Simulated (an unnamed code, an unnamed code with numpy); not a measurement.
# ZnSe (Stilleite): band edges, effective masses and transport

Wanted: the gap, valleys, effective masses and constant-relaxation-time transport of ZnSe (Stilleite).

Calculated with the unnamed code; DFT LDA, scalar-relativistic, plane waves, norm-conserving pseudopotentials.

Report form: the programs' logs are mostly left out.

### 1. The structure

The structure is cubic, space group F-43m (No. 216). Conventional cell: a = 5.668 Å, b = 5.668 Å, c = 5.668 Å, α = 90.00°, β = 90.00°, γ = 90.00°. Zn has 4 Se at 2.45 Å nearest. Nearest to Se lie 4 Zn at 2.45 Å. Farther neighbours and most contacts between anions are not listed.

### 2. A first look on a coarse mesh

A cheap first run: it tells metal from semiconductor and sets the mesh and the occupations of what follows.

input.yaml reads:

```yaml
crystal:
  lattice:
    - [0.0, 2.8338, 2.8338]
    - [2.8338, 0.0, 2.8338]
    - [2.8338, 2.8338, 0.0]
  atoms:
    - { symbol: Zn, position: [0.0, 0.0, 0.0] }
    - { symbol: Se, position: [0.75, 0.75, 0.75] }
kpoints:
  mp_grid: { grid: [6, 6, 6] }
hamiltonian:
  xc: lda
  pseudopotentials: { kind: nc }
scf:
  occupations: { method: gaussian, width: 0.05 }
output:
  forces: true
  stress: true
  eigenvalues: true
```

Command:

```sh
$ dft run input.yaml --threads 4 --pin off --max-ram 9216MiB --backend cpu --events-out ev --progress --plain --runs-dir out
```

Elapsed: 1.8 s, on 4 threads of Intel Xeon at 2.70GHz, shared host; peak memory 0.38 GiB.

This step gave:

- free energy: -8983.8725 eV
- pressure: -3.400 GPa
- energy per atom: -4491.9362 eV
- volume per atom: 22.76 Å³
- VBM k: 0, 0, 0
- CBM k: 0, 0, 0
- gap on the ground-state mesh: 1.028 eV
- direct gap on the ground-state mesh: 1.028 eV

The cell starts stretched (-3.4 GPa), and the mesh shows a gap of 1.03 eV.

### 3. The cell as tabulated

The cell keeps its given size, so that the results do not carry the functional's error in volume. Symmetry or small forces leave the ions in place.

input.yaml, the sections that differ from step 2:

```yaml
kpoints:
  mp_grid: { grid: [8, 8, 8] }
scf:
  occupations: { method: gaussian, width: 0.02 }
output:
  forces: true
  stress: true
  eigenvalues: true
  populations: true
# crystal, hamiltonian: as in step 2
```

It took 6.6 s on 4 threads; peak memory 0.45 GiB; 12 s of CPU time.

This step gave:

* free energy: -8983.8786 eV
* pressure: -3.422 GPa
* energy per atom: -4491.9393 eV
* gap on the ground-state mesh: 1.030 eV
* direct gap on the ground-state mesh: 1.030 eV

The value for the gap on the ground-state mesh stays at 1.03 eV, as in step 2 (changed since: k-mesh 8×8×8 and smearing width 0.02 eV).

### 4. Band mesh and path

A mesh of 16×16×16 points at fixed density shows where the extrema lie and feeds the interpolation.

input.yaml, the sections that differ from step 3:

```yaml
kpoints:
  mp_grid: { grid: [8, 8, 8] }
  band_path:
    path:
      - [[0.0, 0.0, 0.0], [-0.5, -0.5, 0.0], [-0.375, -0.375, 0.25]]
      - [[-0.375, 0.0, 0.375], [0.0, 0.0, 0.0], [0.0, 0.0, 0.5], [-0.5, -0.25, 0.25], [-0.5, -0.5, 0.0]]
    npoints: 8
scf:
  occupations: { method: gaussian, width: 0.01 }
  n_extra_bands: 8
output:
  eigenvalues: true
  boltztrap: { nscf_kmesh: [16, 16, 16] }
checkpoint:
  read: start.run
  write: ck
  compress: false
  write_wavefunctions: false
  write_every: 100000
# crystal, hamiltonian: as in step 3
```

It took 18 s on 4 threads; peak memory 0.66 GiB; 70 s of CPU time.

Electronic bands along the path, in eV, zero at the Fermi level of the run; v1 is the highest filled band, c1 the lowest empty one:

```csv
point,v3,v2,v1,c1,c2,c3,c4
Γ,-0.52,-0.52,-0.52,0.52,5.21,5.21,5.21
halfway,-3.47,-1.77,-1.77,3.29,3.33,7.42,7.42
X,-5.34,-2.71,-2.71,2.30,2.81,9.98,10.57
halfway,-5.32,-3.10,-2.61,2.58,3.41,9.26,9.87
U,-5.29,-3.64,-2.32,2.92,4.96,8.37,8.66
jump to K,-5.29,-3.64,-2.32,2.92,4.96,8.37,8.66
halfway,-3.92,-2.28,-1.01,3.11,5.29,6.02,6.09
Γ,-0.52,-0.52,-0.52,0.52,5.21,5.21,5.21
halfway,-3.63,-0.99,-0.99,2.04,5.84,5.84,5.89
L,-5.80,-1.39,-1.39,1.84,5.79,5.79,7.83
halfway,-5.47,-2.96,-1.99,3.57,4.90,6.78,8.01
W,-5.26,-3.31,-3.21,4.83,4.93,6.30,7.05
halfway,-5.30,-3.02,-2.98,3.21,3.65,8.56,8.63
X,-5.34,-2.71,-2.71,2.30,2.81,9.98,10.57
```

The path shows a direct gap of 1.03 eV (valence top at Γ, conduction bottom at Γ).

### 5. Effective masses

Central differences along 13 directions give the curvature at each extremum. Two step lengths are used, which the caption names.

input.yaml, the sections that differ from step 4:

```yaml
kpoints:
  mp_grid: { grid: [8, 8, 8] }
output:
  eigenvalues: true
  eigenstates:
    kpoints:
      - [0.0, 0.0, 0.0]
      - [0.0, 0.003608106, 0.003608106]
      - [0.003608106, 0.0, 0.003608106]
      - [0.003608106, 0.003608106, 0.0]
      - [0.002551316, 0.002551316, 0.005102633]
      - [-0.002551316, 0.002551316, 0.0]
      - [0.002551316, 0.005102633, 0.002551316]
      - [-0.002551316, 0.0, 0.002551316]
      [... 98 more points cut here ...]
# crystal, hamiltonian, scf, checkpoint: as in step 4
```

Wall time 13 s (4 threads); peak memory 0.57 GiB; 50 s of CPU time.

This step gave:

```yaml
gap: 1.030 eV
least_direct_gap_at_the_extrema: 1.030 eV
```

Principal masses from central differences at 0.008 and 0.03 1/Å; none where several bands meet, where no mass tensor could be fitted or where the gap at the point is too small for a parabola. Band extrema:

```csv
band,point,k1,k2,k3,valleys in the zone,degeneracy,E - E_VBM (eV),direct gap there (eV),m1 (m_e),m2 (m_e),m3 (m_e),DOS mass of one valley (m_e),conductivity mass (m_e),non-parabolicity (1/eV)
conduction,Γ,0,0,0,1,1,1.03,1.03,0.0784,0.0784,0.0784,0.0784,0.0784,0.98
valence,Γ,0,0,0,1,3,0,1.03,-,-,-,-,-,-
```

Cartesian directions of the cell. Directional masses, by row:

```csv
band,point,branch from the edge,offset from the edge (eV),m along 100 (m_e),m along 010 (m_e),m along 001 (m_e),m along 110 (m_e),m along 101 (m_e),m along 011 (m_e),m along 111 (m_e)
conduction,Γ,1,0,0.0784,0.0784,0.0784,0.0784,0.0784,0.0784,0.0784
valence,Γ,1,0,0.593,0.593,0.593,3.24,3.24,3.24,1.3
valence,Γ,2,0,0.593,0.593,0.593,0.593,0.593,0.593,1.3
valence,Γ,3,0,0.0817,0.0817,0.0817,0.0735,0.0735,0.0735,0.0711
```

The band alignment (eV, zero at the valence-band maximum):

```csv
,energy (eV)
conduction Γ,1.03
valence Γ,0.00
valence Γ,0.00
valence Γ,0.00
```

The refined gap is 1.030 eV, within a few meV of the value on the ground-state mesh. The valence top is threefold here, which spin–orbit coupling would split.

### 6. Boltzmann transport at constant relaxation time

Boltzmann transport with one relaxation time: doping only moves the chemical potential, and τ drops out of the Seebeck and Hall coefficients.

This step: DFT LDA, scalar-relativistic, plane waves, norm-conserving pseudopotentials (unnamed code with numpy post-processing).

Numbers from this step:

| Property | Result |
| --- | --- |
| hole density-of-states mass at 300 K | 1.78 m_e, all valleys |
| electron density-of-states mass at 300 K | 0.0889 m_e, all valleys; rough where light |
| gap used | 1.030 eV |

Rigid bands, constant relaxation time; rows that the mesh does not resolve are left out; x, y and z agree. Transport, by row:

```csv
T (K),"doping (cm^-3, + holes)",mu - E_VBM (eV),S x (uV/K),sigma/tau x (1/(Ω m s)),kappa_e/tau x (W/(m K s)),S² sigma/tau x (W/(m K² s)),"R_H, B along z (cm³/C)",Lorenz number (1e-8 V²/K²),conductivity mass (m_e),minority/majority carriers,mean S with tau ~ 1/DOS (uV/K)
300,-3.00e20,1.989,-11.9,3.05e19,2.20e14,4.36e9,-0.0196,2.4,0.277,7.60e-35,2.4
300,-1.00e20,1.627,-18.6,1.52e19,1.08e14,5.23e9,-0.0613,2.37,0.186,2.80e-28,-5.2
300,1.00e17,0.1652,789.4,4.18e15,2.43e10,2.60e9,78.3,1.94,0.675,2.00e-14,728.5
300,1.00e18,0.1056,591.1,4.18e16,2.43e11,1.46e10,7.82,1.94,0.675,2.00e-16,530.4
300,3.00e18,0.0769,496.7,1.25e17,7.30e11,3.09e10,2.6,1.94,0.674,2.10e-17,436.4
300,1.00e19,0.0448,393.9,4.20e17,2.44e12,6.51e10,0.775,1.94,0.672,1.90e-18,334.9
300,3.00e19,0.0137,301.7,1.27e18,7.33e12,1.16e11,0.254,1.92,0.666,1.90e-19,246.5
300,1.00e20,-0.0263,204.7,4.34e18,2.47e13,1.82e11,0.0721,1.9,0.65,1.20e-20,162.1
300,3.00e20,-0.0776,121.7,1.34e19,7.90e13,1.99e11,0.022,1.96,0.63,5.50e-22,96.1
300,1.00e21,-0.1821,55,4.31e19,2.97e14,1.30e11,0.00614,2.29,0.654,2.90e-24,32.9
600,-3.00e20,1.983,-24.1,3.02e19,4.42e14,1.75e10,-0.0198,2.44,0.28,1.40e-17,4.7
600,-1.00e20,1.619,-35.3,1.48e19,2.13e14,1.85e10,-0.0623,2.39,0.19,4.70e-14,-4.5
600,-3.00e19,1.343,-64.1,6.15e18,8.32e13,2.53e10,-0.21,2.25,0.137,3.30e-11,-14.6
600,-1.00e19,1.184,-113.2,2.42e18,3.03e13,3.10e10,-0.632,2.08,0.116,2.10e-9,-65.5
600,-3.00e18,1.074,-192.3,7.90e17,9.12e12,2.92e10,-2.11,1.92,0.107,5.90e-8,-146.2
600,-1.00e18,1.002,-278.3,2.71e17,3.02e12,2.10e10,-6.32,1.86,0.104,7.20e-7,-231.6
600,-1.00e17,0.8752,-472.4,2.75e16,3.01e11,6.14e9,-63.1,1.83,0.103,8.20e-5,-425.5
600,1.00e17,0.3891,871.3,4.33e15,5.21e10,3.29e9,67.1,2,0.65,8.40e-5,735.4
600,1.00e18,0.2699,674.1,4.33e16,4.57e11,1.97e10,6.74,1.76,0.651,8.40e-7,627.2
600,3.00e18,0.213,579.5,1.30e17,1.37e12,4.36e10,2.25,1.76,0.65,9.30e-8,533.5
600,1.00e19,0.1501,475.9,4.33e17,4.57e12,9.82e10,0.673,1.76,0.65,8.20e-9,430.4
600,3.00e19,0.0915,381.7,1.30e18,1.38e13,1.90e11,0.223,1.77,0.649,8.80e-10,337.2
600,1.00e20,0.0231,279.7,4.35e18,4.67e13,3.40e11,0.0659,1.79,0.648,7.10e-11,238
600,3.00e20,-0.051,189.9,1.31e19,1.46e14,4.71e11,0.0213,1.87,0.647,5.60e-12,152.7
600,1.00e21,-0.1703,105.8,4.22e19,5.34e14,4.72e11,0.00599,2.11,0.668,1.70e-13,72
900,-1.00e20,1.605,-53.5,1.45e19,3.06e14,4.17e10,-0.0631,2.34,0.194,3.60e-9,-8.2
900,-3.00e19,1.324,-94.5,5.89e18,1.14e14,5.26e10,-0.213,2.14,0.144,4.50e-7,-35.3
900,-1.00e19,1.155,-156.6,2.27e18,4.04e13,5.57e10,-0.64,1.97,0.124,1.20e-5,-96.9
900,-3.00e18,1.025,-244.7,7.29e17,1.23e13,4.37e10,-2.13,1.88,0.116,2.20e-4,-187.4
900,-1.00e18,0.9283,-333.6,2.49e17,4.31e12,2.77e10,-6.38,1.92,0.113,0.0022,-277.3
900,-1.00e17,0.7584,-471.2,3.10e16,2.36e12,6.88e9,-50.1,8.47,-,0.17,-457.5
900,1.00e17,0.6196,122.7,1.02e16,5.85e12,1.54e8,-65.1,63.7,-,0.17,-594.8
900,1.00e18,0.4551,701.3,4.33e16,2.03e12,2.13e10,5.6,5.22,0.652,0.0024,-107
900,3.00e18,0.3699,626.4,1.28e17,2.51e12,5.03e10,2.08,2.18,0.66,2.70e-4,419.6
900,1.00e19,0.276,525.1,4.26e17,6.98e12,1.18e11,0.629,1.82,0.661,2.40e-5,463.6
900,3.00e19,0.1894,430.9,1.28e18,2.06e13,2.37e11,0.21,1.79,0.661,2.60e-6,383.4
900,1.00e20,0.091,328.4,4.26e18,6.93e13,4.59e11,0.0624,1.81,0.662,2.20e-7,283.1
900,3.00e20,-0.0082,237.1,1.27e19,2.13e14,7.14e11,0.0204,1.86,0.666,2.10e-8,193.6
900,1.00e21,-0.1488,146.3,4.12e19,7.49e14,8.83e11,0.0058,2.02,0.683,1.00e-9,105
```

Mean of the diagonal. Table of Seebeck coefficient by p-type doping:

```csv
p-type doping (cm^-3),300 K (μV/K),600 K (μV/K),900 K (μV/K)
1.0e17,789,871,123
1.0e18,591,674,701
3.0e18,497,580,626
1.0e19,394,476,525
3.0e19,302,382,431
1.0e20,205,280,328
3.0e20,122,190,237
1.0e21,55,106,146
```

The density of states by energy, zero at the valence-band maximum; read off at these points:

```csv
energy (eV),density of states (states/eV/cell)
-1.50,1.72
-1.40,1.63
-1.30,1.70
-1.28,1.82
-1.20,1.76
-1.10,1.71
-1.04,1.80
-1.00,1.79
-0.94,1.84
-0.90,1.74
-0.88,1.82
-0.80,1.30
-0.70,1.01
-0.60,0.857
-0.50,0.765
-0.40,0.584
-0.30,0.560
-0.20,0.371
-0.10,0.268
0.00,0.021
0.10,0
0.20,0
0.30,0
0.40,0
0.50,0
0.60,0
0.70,0
0.80,0
0.90,0
1.00,0
1.10,0.001
1.20,0.00700
1.30,0.007
1.40,0.01000
1.50,0.01
1.60,0.02
1.70,0.0230
1.80,0.032
1.90,0.0420
2.00,0.035
2.10,0.045
2.20,0.055
2.30,0.0450
2.40,0.151
2.50,0.292
```

The hot, lightly doped rows show conduction by both carriers. Its onset is set by the gap, which a semilocal level does not get right.

Settings: bands on 16×16×16 points, 940 star functions (5 a point), sums on 99×99×99; no shift of the gap.

The thermal density-of-states mass of electrons, 0.089 mₑ, differs from 0.078 mₑ from the curvature and the valley count: the sum on the mesh is rough for so light a band.

### 7. Outcome

| Quantity | Value |
| --- | --- |
| gap | 1.030 eV, direct |
| valence-band maximum | Γ |
| conduction-band minimum | Γ |
| electron masses (mₑ) | 0.0784, 0.0784, 0.0784 |
| hole masses along [100], from the top branch down (mₑ) | 0.593, 0.593, 0.0817 |
| hole masses along [111], from the top branch down (mₑ) | 1.3, 1.3, 0.0711 |
| Seebeck coefficient at 300 K, p-type 1e19 cm⁻³ (x, y, z) | 394, 394, 394 µV/K |

ZnSe (Stilleite) has a direct gap of 1.03 eV at this level, from Γ to Γ, with conductivity masses of 0.078 mₑ (from the curvature) for electrons and 0.68 mₑ (thermal average) for holes. The conduction valley is nearly isotropic. The valence top is 3-fold degenerate, so holes have several branches whose masses depend on direction. Spin–orbit coupling, left out here, would split a branch off, which lowers the hole density of states and the p-type Seebeck coefficient. At 1e20 cm⁻³ and 300 K the power factor over τ is larger for holes, by a factor of 35; equal relaxation times are assumed, which favours heavy bands. At low doping and high temperature, carriers excited across this gap cut the Seebeck coefficient and raise the Lorenz number. In a two-band k·p picture mₑ/m* = 1 + E_P/E_g, which gives a Kane energy of 12 eV: the mass scales with the gap, so a level that opens the gap makes the electrons heavier. Between 1e17 and 1e18 cm⁻³ the Seebeck coefficient of holes falls by 198 µV/K, the (k/e) ln 10 = 198 µV/K a decade of a non-degenerate gas. Semilocal functionals usually give gaps that are too small, and light masses that are too light along with them. Spin–orbit coupling is left out, which can shift and split bands of the heavier elements. The cell is held at the given size, where this functional leaves a pressure of -3.4 GPa; gaps, masses and elastic constants belong to that cell.

[Launcher and loader lines and one remark on files are left out of these logs.]

[Logs are printed without paths, hosts, clocks, repeated set-up lines and the standing remarks that a program may print on its own settings, such as how far it seeks lower states.]

[Hosts, paths, dates, database ids (printed as entryN), source tags and the programs' standing remarks are cut or masked in the printed files.]
